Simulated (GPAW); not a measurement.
# PbS (Galena): optical spectrum from first principles

Wanted: where PbS (Galena) starts to absorb, how strongly, and its refractive index. The cell comes from an older database entry, whose edges can differ from later determinations, mostly by under a per cent.

Calculated with GPAW 26.7.0; DFT, PBE, plane-wave PAW (GPAW data sets), scalar-relativistic, RPA, optical limit.

The database entry behind the starting cell differs from later determinations by our own check (about 0.1 % short), so it need not match the best structure at ambient conditions.

## 1. The structure

Symmetry: Fm-3m, No. 225, cubic system. The conventional cell has a = 5.931 Å, b = 5.931 Å, c = 5.931 Å, α = 90.00°, β = 90.00°, γ = 90.00°. Pb has 6 S at 2.97 Å nearest. Nearest to S lie 6 Pb at 2.97 Å. Farther neighbours and most contacts between anions are not listed.

Structure file:

```cif
data_structure
_symmetry_space_group_name_H-M 'P 1'
_symmetry_Int_Tables_number 1
_cell_length_a 4.1942
_cell_length_b 4.1942
_cell_length_c 4.1942
_cell_angle_alpha 60.000
_cell_angle_beta 60.000
_cell_angle_gamma 60.000
_cell_volume 52.17
loop_
_atom_site_label
_atom_site_type_symbol
_atom_site_fract_x
_atom_site_fract_y
_atom_site_fract_z
_atom_site_occupancy
Pb1 Pb 0.00000 0.00000 0.00000 1
S2 S 0.50000 0.50000 0.50000 1
```

## 2. Ground state

First the ground state: is it a metal or has it a gap?

This step: DFT, PBE, plane-wave PAW (GPAW data sets), scalar-relativistic, ground state (GPAW 26.7.0).

The input, gs.py:

```python
from ase import Atoms
from ase.dft.bandgap import bandgap
from gpaw import GPAW, PW, FermiDirac

atoms = Atoms(['Pb', 'S'],
              cell=[[0.000000000000, 2.965750000000, 2.965750000000],
                    [2.965750000000, 0.000000000000, 2.965750000000],
                    [2.965750000000, 2.965750000000, 0.000000000000]],
              scaled_positions=[[0.000000000000, 0.000000000000, 0.000000000000],
                                [0.500000000000, 0.500000000000, 0.500000000000]],
              pbc=[True, True, True])
atoms.calc = GPAW(mode=PW(500), xc='PBE', kpts={'size': (7, 7, 7), 'gamma': True},
                  occupations=FermiDirac(0.05), maxiter=150, txt='gs.txt')
print('energy (eV)', atoms.get_potential_energy())
print('Fermi level (eV)', atoms.calc.get_fermi_level())
print('valence electrons', atoms.calc.get_number_of_electrons())
print('gap (eV)', bandgap(atoms.calc, output=None)[0])
print('direct gap (eV)', bandgap(atoms.calc, direct=True, output=None)[0])
atoms.calc.write('gs.gpw')
```

Started as:

```bash
OMP_NUM_THREADS=1 python gs.py
```

Numbers of over 12 decimals in the logs are rounded to 6 here.

Output:

```text
__  _  _
 | _ |_)|_||  |
 |__||  | ||/\| - 26.7.0

Versions:
  Python: 3.12.14
  ASE:    3.29.0
  Numpy:  2.5.5
  Scipy:  1.18.1
  Libxc:  7.0.0

Input parameters:
  mode=PW(ecut=500.0),
  kpts=MonkhorstPack(size=(7, 7, 7), gamma=True),
  maxiter=150,
  occupations=Occupations(name='fermi-dirac', width=0.05, fixmagmom=False),
  xc=XC(name='PBE')

Diagonalizing LCAO Hamiltonian
Converting LCAO to pw mode

                S

       Pb

Atoms  # Å, Bohr magnetons
|   | symbol |        x |        y |        z |    initial magnetic moments |
| 0 |     Pb | 0.000000 | 0.000000 | 0.000000 | ( 0.0000,  0.0000,  0.0000) |
| 1 |      S | 2.965750 | 2.965750 | 2.965750 | ( 0.0000,  0.0000,  0.0000) |

Unit cell  # Å
| periodic |        x |        y |        z |  lengths |    angles |
|      yes | 0.000000 | 2.965750 | 2.965750 | 4.194204 | 60.000000 |
|      yes | 2.965750 | 0.000000 | 2.965750 | 4.194204 | 60.000000 |
|      yes | 2.965750 | 2.965750 | 0.000000 | 4.194204 | 60.000000 |

Number of symmetries: 48
Symmetry operations  # r_c * U_cc + t_c -> r_c
|    | kind |            matrix            |
|  0 |  σ   |  1, 0, 0,  1, 0,-1,  1,-1, 0 |
|  1 |  C2  |  1, 0, 0,  1,-1, 0,  1, 0,-1 |
|  2 |  E   |  1, 0, 0,  0, 1, 0,  0, 0, 1 |
|  3 |  σ   |  1, 0, 0,  0, 0, 1,  0, 1, 0 |
|  4 |  C4  |  1, 0,-1,  1, 0, 0,  1,-1, 0 |
|  5 |  S6  |  1, 0,-1,  1,-1, 0,  1, 0, 0 |
|  6 |  σ   |  1, 0,-1,  0, 1,-1,  0, 0,-1 |
|  7 |  C3  |  1, 0,-1,  0, 0,-1,  0, 1,-1 |
|  8 |  S6  |  1,-1, 0,  1, 0, 0,  1, 0,-1 |
|  9 |  C4  |  1,-1, 0,  1, 0,-1,  1, 0, 0 |
| 10 |  C3  |  1,-1, 0,  0,-1, 1,  0,-1, 0 |
| 11 |  σ   |  1,-1, 0,  0,-1, 0,  0,-1, 1 |
| 12 |  σ   |  0, 1, 0,  1, 0, 0,  0, 0, 1 |
| 13 |  C4  |  0, 1, 0,  0, 1,-1, -1, 1, 0 |
| 14 |  C3  |  0, 1, 0,  0, 0, 1,  1, 0, 0 |
| 15 |  S6  |  0, 1, 0, -1, 1, 0,  0, 1,-1 |
| 16 |  C2  |  0, 1,-1,  1, 0,-1,  0, 0,-1 |
| 17 |  σ   |  0, 1,-1,  0, 1, 0, -1, 1, 0 |
| 18 |  S4  |  0, 1,-1,  0, 0,-1,  1, 0,-1 |
| 19 |  C4  |  0, 1,-1, -1, 1, 0,  0, 1, 0 |
| 20 |  C3  |  0, 0, 1,  1, 0, 0,  0, 1, 0 |
| 21 |  σ   |  0, 0, 1,  0, 1, 0,  1, 0, 0 |
| 22 |  S6  |  0, 0, 1,  0,-1, 1, -1, 0, 1 |
| 23 |  C4  |  0, 0, 1, -1, 0, 1,  0,-1, 1 |
| 24 |  S4  |  0, 0,-1,  1, 0,-1,  0, 1,-1 |
| 25 |  C3  |  0, 0,-1,  0, 1,-1,  1, 0,-1 |
| 26 |  C2  |  0, 0,-1,  0,-1, 0, -1, 0, 0 |
| 27 |  S6  |  0, 0,-1, -1, 0, 0,  0,-1, 0 |
| 28 |  S4  |  0,-1, 1,  1,-1, 0,  0,-1, 0 |
| 29 |  C4  |  0,-1, 1,  0, 0, 1, -1, 0, 1 |
| 30 |  C2  |  0,-1, 1,  0,-1, 0,  1,-1, 0 |
| 31 |  σ   |  0,-1, 1, -1, 0, 1,  0, 0, 1 |
| 32 |  C3  |  0,-1, 0,  1,-1, 0,  0,-1, 1 |
| 33 |  S6  |  0,-1, 0,  0, 0,-1, -1, 0, 0 |
| 34 |  S4  |  0,-1, 0,  0,-1, 1,  1,-1, 0 |
| 35 |  C2  |  0,-1, 0, -1, 0, 0,  0, 0,-1 |
| 36 |  C2  | -1, 1, 0,  0, 1, 0,  0, 1,-1 |
| 37 |  S6  | -1, 1, 0,  0, 1,-1,  0, 1, 0 |
| 38 |  S4  | -1, 1, 0, -1, 0, 1, -1, 0, 0 |
| 39 |  C3  | -1, 1, 0, -1, 0, 0, -1, 0, 1 |
| 40 |  S6  | -1, 0, 1,  0, 0, 1,  0,-1, 1 |
| 41 |  C2  | -1, 0, 1,  0,-1, 1,  0, 0, 1 |
| 42 |  C3  | -1, 0, 1, -1, 1, 0, -1, 0, 0 |
| 43 |  S4  | -1, 0, 1, -1, 0, 0, -1, 1, 0 |
| 44 |  C2  | -1, 0, 0,  0, 0,-1,  0,-1, 0 |
| 45 |  i   | -1, 0, 0,  0,-1, 0,  0, 0,-1 |
| 46 |  σ   | -1, 0, 0, -1, 1, 0, -1, 0, 1 |
| 47 |  C2  | -1, 0, 0, -1, 0, 1, -1, 1, 0 |

BZ-sampling:
  Number of BZ points: 343
  Number of IBZ points: 20

  Monkhorst-Pack size: [7, 7, 7]
  Monkhorst-Pack shift: [0, 0, 0]

K-points  # in reciprocal-cell coordinates
|     |                                coordinates |     weight |
|   0 | (  0.00000000,   0.00000000,   0.00000000) | 0.00291545 |
|   1 | (  0.14285714,   0.14285714,   0.00000000) | 0.01749271 |
|   2 | (  0.14285714,   0.14285714,   0.14285714) | 0.02332362 |
|   3 | (  0.28571429,   0.14285714,   0.14285714) | 0.03498542 |
|   4 | (  0.28571429,   0.28571429,   0.00000000) | 0.01749271 |
|   5 | (  0.28571429,   0.28571429,   0.14285714) | 0.06997085 |
|   6 | (  0.28571429,   0.28571429,   0.28571429) | 0.02332362 |
|   7 | (  0.42857143,  -0.28571429,  -0.28571429) | 0.03498542 |
|   8 | (  0.42857143,   0.28571429,  -0.42857143) | 0.13994169 |
|   9 | (  0.42857143,   0.28571429,  -0.28571429) | 0.06997085 |
| ... |                                            |            |
|  19 | (  0.42857143,   0.42857143,   0.42857143) | 0.02332362 |

Plane wave coefficients: 1363
Cutoff: 500.0 eV

Spin-components: 1 (collinear spins)
Bands:           13
Projectors:      11
Spin-degeneracy: 2
Datatype:        complex128

Parallelization:
  kpt:    1
  domain: 1
  band:   1

Density:
  Valence electrons: 20.0
  Components: 1
  Grid points: [24 24 24]
  Charge: 0.0  # |e|

Potential:
  Grid points: [24 24 24]

species:
  Pb:
    name:    Lead
    id:
    Z:       82.0
    valence: 14
    core:    68
    charge:  0.0  # [|e|]
    compensation charges:
      type: gauss
      rc: 0.38  # [Å]
      lmax: 2
    cutoffs:
      filter: 2.36  # [Å]
      core: 2.43  # [Å]
    projectors
    | kind |    occ | energy [eV] | rcut [Å] |
    |   6s |  2.000 |     -11.969 |    1.259 |
    |   6p |  2.000 |      -3.506 |    1.275 |
    |   5d | 10.000 |     -21.211 |    1.217 |
    |    s |        |      15.243 |    1.259 |
    |    p |        |      23.705 |    1.275 |
    |    d |        |       6.001 |    1.217 |

    Using partial waves for Pb as LCAO basis

  S:
    name:    Sulfur
    id:
    Z:       16.0
    valence: 6
    core:    10
    charge:  0.0  # [|e|]
    compensation charges:
      type: gauss
      rc: 0.24  # [Å]
      lmax: 2
    cutoffs:
      filter: 1.77  # [Å]
      core: 1.66  # [Å]
    projectors
    | kind |    occ | energy [eV] | rcut [Å] |
    |   3s |  2.000 |     -17.254 |    0.974 |
    |   3p |  4.000 |      -7.008 |    0.979 |
    |    s |        |       9.957 |    0.974 |
    |    p |        |      20.203 |    0.979 |
    |    d |        |       0.000 |    0.900 |

    Using partial waves for S as LCAO basis

Reference energy: -578132.083262  # eV

eigensolver:
  PPCG
  Converge bands: occupied
  niter=2

density mixing:
  MSR1-Mixer
  Pratt-step length: 0.05
  Maximum mixing coefficient: 0.75
  Old densities: 10
  SVD Regularization: 0.005
  Good broyden scale: 1.0
  Trust region scale: 1.0
  Backstep threshold: 4.0
  History deletion threshold: 6.0
  Fourier metric: weight=20.0, sigma=0.015

occupation numbers:
  Fermi-Dirac:
    width: 0.0500  # eV

poisson solver:
  ecut: 4000.0  # eV

xc functional:
  name: PBE with 2 nearest neighbor stencil

convergence criteria:
- Maximum [total energy] change in last 3 cyles: 0.0005 eV / valence electron
- Maximum integral of absolute [dens]ity change: 0.0001 electrons / valence electron
- Maximum integral of absolute [eigenst]ate change: 4e-08 eV^2 / valence electron
maximum number of iterations: 150

SCF iterations
|iter     |      energy | eigst |  dens |
|iter:   1||   -9.393626 | -0.01 |       |
|iter:   2||   -9.289184 | -1.64 | -1.16 |
|iter:   3||   -8.963670 | -1.32 | -1.21 |
|iter:   4||   -8.965045 | -3.31 | -1.77 |
|iter:   5||   -8.966327c| -4.15 | -2.14 |
|iter:   6||   -8.966392c| -5.20 | -3.08 |
|iter:   7||   -8.966399c| -6.45 | -3.58 |
|iter:   8||   -8.966399c| -7.39 | -4.31c|
|iter:   9||   -8.966399c| -7.61c| -4.97c|

Converged in 9 steps
SCF loop duration: 5.458 s (0.606 s/step)
Energy contributions relative to reference atoms: (reference = -578132.083262)

Energy contributions:
  Kinetic:          18.586964
  Coulomb:         -18.936586
  Zero:              0.022975
  External:          0.000000
  Xc:               -8.639750
  Entropy:          -0.000004
  Spinorbit:         0.000000
  ----------------------------
  Free energy:      -8.966401
  Extrapolated:     -8.966399

dipole moment: (-25.073549, -25.073549, -25.073549)  # |e|*Ang

Fermi level: 6.460
Eigenvalues  # (at kpt = [0.000, 0.000, 0.000])
| band index |      eig [eV] | occ [0-2] |
|          0 |       -10.582 |     2.000 |
|        ... |               |           |
|          2 |       -10.582 |     2.000 |
|          3 |       -10.573 |     2.000 |
|          4 |       -10.573 |     2.000 |
|          5 |        -7.359 |     2.000 |
|          6 |         0.258 |     2.000 |
|          7 |         4.049 |     2.000 |
|          8 |         4.049 |     2.000 |
|          9 |         4.049 |     2.000 |
|         10 |        11.415 |     0.000 |
|         11 |        11.415 |     0.000 |
|         12 |        11.415 |     0.000 |

Gap: 0.930 eV
Transition (v -> c):
  (s=0, k=19, n=9, [0.43, 0.43, 0.43]) -> (s=0, k=19, n=10, [0.43, 0.43, 0.43])
No difference between direct/indirect transitions

--- standard output ---
energy (eV) -8.966399
Fermi level (eV) 6.459980
valence electrons 20.0
gap (eV) 0.930054
direct gap (eV) 0.930054
```

Elapsed: 6.7 s, on 1 thread of Arm Neoverse V2, shared host; peak memory 0.17 GiB.

Numbers from this step:

| Quantity | Value |
| --- | --- |
| energy | -8.966 eV |
| Fermi energy | 6.460 eV |
| gap on the k-mesh | 0.9301 eV |
| direct gap on the mesh | 0.9301 eV |
| electrons | 20 |

There is a gap, 0.93 eV on this mesh (points off the mesh can give less), so no carriers' term is needed.

## 3. Bands for the response

At the fixed density, many empty bands are solved on the mesh of the response, since the spectrum sums over them.

This step: DFT, PBE, plane-wave PAW (GPAW data sets), scalar-relativistic, bands at fixed density (GPAW 26.7.0).

The input, nscf.py:

```python
from ase.dft.bandgap import bandgap
from gpaw import GPAW, FermiDirac

calc = GPAW('gs.gpw').fixed_density(kpts={'size': (10, 10, 10), 'gamma': True}, nbands=42, convergence={'bands': 36},
                                    occupations=FermiDirac(0.001), txt='nscf.txt')
print('gap (eV)', bandgap(calc, output=None)[0])
print('direct gap (eV)', bandgap(calc, direct=True, output=None)[0])
print('top band over the Fermi level (eV)', min(calc.get_eigenvalues(kpt=k)[35] for k in range(len(calc.get_ibz_k_points()))) - calc.get_fermi_level())
calc.write('full.gpw', mode='all')
```

Started as:

```bash
OMP_NUM_THREADS=1 python nscf.py
```

Output:

```text
Diagonalizing LCAO Hamiltonian
Converting LCAO to pw mode
convergence criteria:
- Maximum integral of absolute [eigenst]ate change: 4e-08 eV^2 / valence electron
maximum number of iterations: 150

SCF iterations
|iter     |      energy | eigst |  dens |
|iter:   1||             | +3.58 |       |
|iter:   2||             | +2.16 |       |
|iter:   3||             | +1.25 |       |
|iter:   4||             | +0.37 |       |
|iter:   5||             | -0.29 |       |
|iter:   6||             | -0.97 |       |
|iter:   7||             | -1.55 |       |
|iter:   8||             | -2.18 |       |
|iter:   9||             | -2.77 |       |
|iter:  10||             | -3.37 |       |
|iter:  11||             | -3.92 |       |
|iter:  12||             | -4.48 |       |
|iter:  13||             | -5.03 |       |
|iter:  14||             | -5.57 |       |
|iter:  15||             | -6.04 |       |
|iter:  16||             | -6.49 |       |
|iter:  17||             | -6.92 |       |
|iter:  18||             | -7.31 |       |
|iter:  19||             | -7.71c|       |
SCF steps: 19
  __  _  _
 | _ |_)|_||  |
 |__||  | ||/\| - 26.7.0

Versions:
  Python: 3.12.14
  ASE:    3.29.0
  Numpy:  2.5.5
  Scipy:  1.18.1
  Libxc:  7.0.0

Input parameters:
  mode=PW(ecut=500.0),
  convergence={'bands': 36},
  gpts=array([24, 24, 24]),
  kpts=MonkhorstPack(size=(10, 10, 10), gamma=True),
  maxiter=150,
  nbands=42,
  occupations=Occupations(name='fermi-dirac', width=0.001, fixmagmom=False),
  parallel={},
  xc=XC(name='PBE')

--- standard output ---
gap (eV) 0.310103
direct gap (eV) 0.310103
top band over the Fermi level (eV) 28.327023
```

Elapsed: 75 s, on 1 thread; peak memory 0.22 GiB.

Numbers from this step:

```
gap on the k-mesh      : 0.3101 eV
direct gap on the mesh : 0.3101 eV
```

[end of part 1 of 2]

[Machine, clock and banner lines and Python warnings are left out of the logs.]

[Logs are printed without paths, hosts, clocks, repeated set-up lines and the standing remarks that a program may print on its own settings, such as how far it seeks lower states.]

[Hosts, paths, dates, database ids (printed as entryN), source tags and the programs' standing remarks are cut or masked in the printed files.]
